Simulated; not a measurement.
# YMn2Si2: parallel and opposed starts

Does YMn2Si2 prefer parallel or opposed moments?

Main program and level: unnamed code; r²SCAN; plane-wave spin-polarised DFT, collinear, default PAW files, self-consistent single point.

The database entry behind the starting cell has ideal inner coordinates that were not refined, so it need not match the best structure at ambient conditions.

## Step 1: The starting structure

The structure is tetragonal, space group I4/mmm (No. 139). Conventional cell: a = 3.924 Å, b = 3.924 Å, c = 10.457 Å, α = 90.00°, β = 90.00°, γ = 90.00°. Nearest to Y lie 8 Si at 3.07 Å and 8 Mn at 3.27 Å. Mn has 4 Si at 2.36 Å and 4 Mn at 2.77 Å and 4 Y at 3.27 Å nearest. Nearest to Si lie 4 Mn at 2.36 Å and 1 Si at 2.61 Å and 4 Y at 3.07 Å. Farther neighbours are not listed.

Structure file:

```
Y Mn Si
1.0
    -1.96200    1.96200    5.22850
     1.96200   -1.96200    5.22850
     1.96200    1.96200   -5.22850
Y Mn Si
1 2 2
Direct
  0.00000 0.00000 0.00000
  0.75000 0.25000 0.50000
  0.25000 0.75000 0.50000
  0.37500 0.37500 0.00000
  0.62500 0.62500 0.00000
```

## Step 2: Run 1 (ferro ++)

The density is converged from the given moments; the state reached depends on that start.

All moments start parallel, the simplest order.

Input file input.yaml:

```yaml
crystal:
  lattice:
    - [-1.962, 1.962, 5.2285]
    - [1.962, -1.962, 5.2285]
    - [1.962, 1.962, -5.2285]
  atoms:
    - { symbol: "Y", position: [0.0, 0.0, 0.0] }
    - { symbol: Mn, position: [0.75, 0.25, 0.5], spin: 3.5 }
    - { symbol: Mn, position: [0.25, 0.75, 0.5], spin: 3.5 }
    - { symbol: Si, position: [0.375, 0.375, 0.0] }
    - { symbol: Si, position: [0.625, 0.625, 0.0] }
magnetization:
  spin_polarized: true
kpoints:
  mp_grid: { grid: [14, 14, 14] }
hamiltonian:
  xc: r2scan
scf:
  occupations: { method: fermi_dirac, width: 0.05 }
checkpoint:
  write: ground.run
  compress: false
  write_wavefunctions: false
  write_every: 100000
```

The run is started by

```sh
dft run input.yaml --threads 4 --pin off --max-ram 8192MiB --backend cpu --events-out ev --progress --plain --runs-dir out
```

Then come: run 2 (antiferro +−); order 3, typed as antiferro q=(1/2,1/2,1/2) +−−+; start 4: antiferro q=(0,1/2,0) +−+−; ranking; do the couplings give these energies?. Settings of the main run: cutoff 500 eV, 14×14×14 k-mesh, Fermi-Dirac occupations, smearing width 0.05 eV, r2SCAN, start orbitals atoms, PAW set soft 2.

In doubt: warnings of the run leave room for a lower electronic state (in some of the runs), so energies may not be the lowest and differences between runs may mislead; couplings from runs with rigid moments are approximate, which bears on exchange couplings and what follows from them.

Q: Predict the largest site moment in that state and net moment a cell in that state.

The site moments add up to 4.21 μB, near the cell's 4.23 μB; the rest lies between the atoms. Symmetry leaves 3 kinds of site among the 5 atoms, and equivalent atoms carry values of equal size. Of the runs that finished, the ferromagnetic state from the start «ferro ++» lies lowest, with moments up to 2.25 μB, 45 meV a magnetic atom below the next, an antiferromagnetic state.

- lowest state found: ferromagnetic (started as ferro ++)
- largest site moment in that state: 2.25 μB
- net moment a cell in that state: 4.23 μB
- next state: antiferromagnetic, 45.0 meV a magnetic atom higher

A coupling run on the lowest state with moments reads a negative rotation (-53 meV a cell at q = (-0.50, -0.50, -0.50) of its cell, a point of a coarse mesh), so another order, collinear or not, may lie lower; for orders in the ranking the self-consistent energies outweigh this reading. The couplings rank the orders otherwise than the self-consistent runs; why was not tested.

Measured cost of this study's runs, whether or not they are used above (r2SCAN, spin-polarised, YMn2Si2, cutoff 500 eV), all on 4 threads of Arm Neoverse V1, shared host:

| run | atoms | k-mesh | runs | wall time |
| --- | --- | --- | --- | --- |
| SCF | 5 | 14×14×14 | 2 | 92 s to 2.8 min each |
| SCF | 10 | 7×14×14 | 1 | 2.2 min |
| SCF | 10 | 14×7×14 | 1 | 6.1 min |
| SCF, exchange couplings and bands, from a saved state | 5 | 14×14×14 | 1 | 4.8 min |

Each time is that of one step. Some steps read the files of earlier runs, which need not all be listed here.

[Logs and program files are shortened in this print: banners, set-up blocks, solver, clock and traceback lines can be left out without a mark of their own.]

[Logs are printed without paths, hosts, clocks, repeated set-up lines and the standing remarks that a program may print on its own settings, such as how far it seeks lower states.]

[Hosts, paths, dates, database ids (printed as entryN), source tags and the programs' standing remarks are cut or masked in the printed files.]

[Where a cell is said to come from a database of computed structures, the database is the Materials Project.]
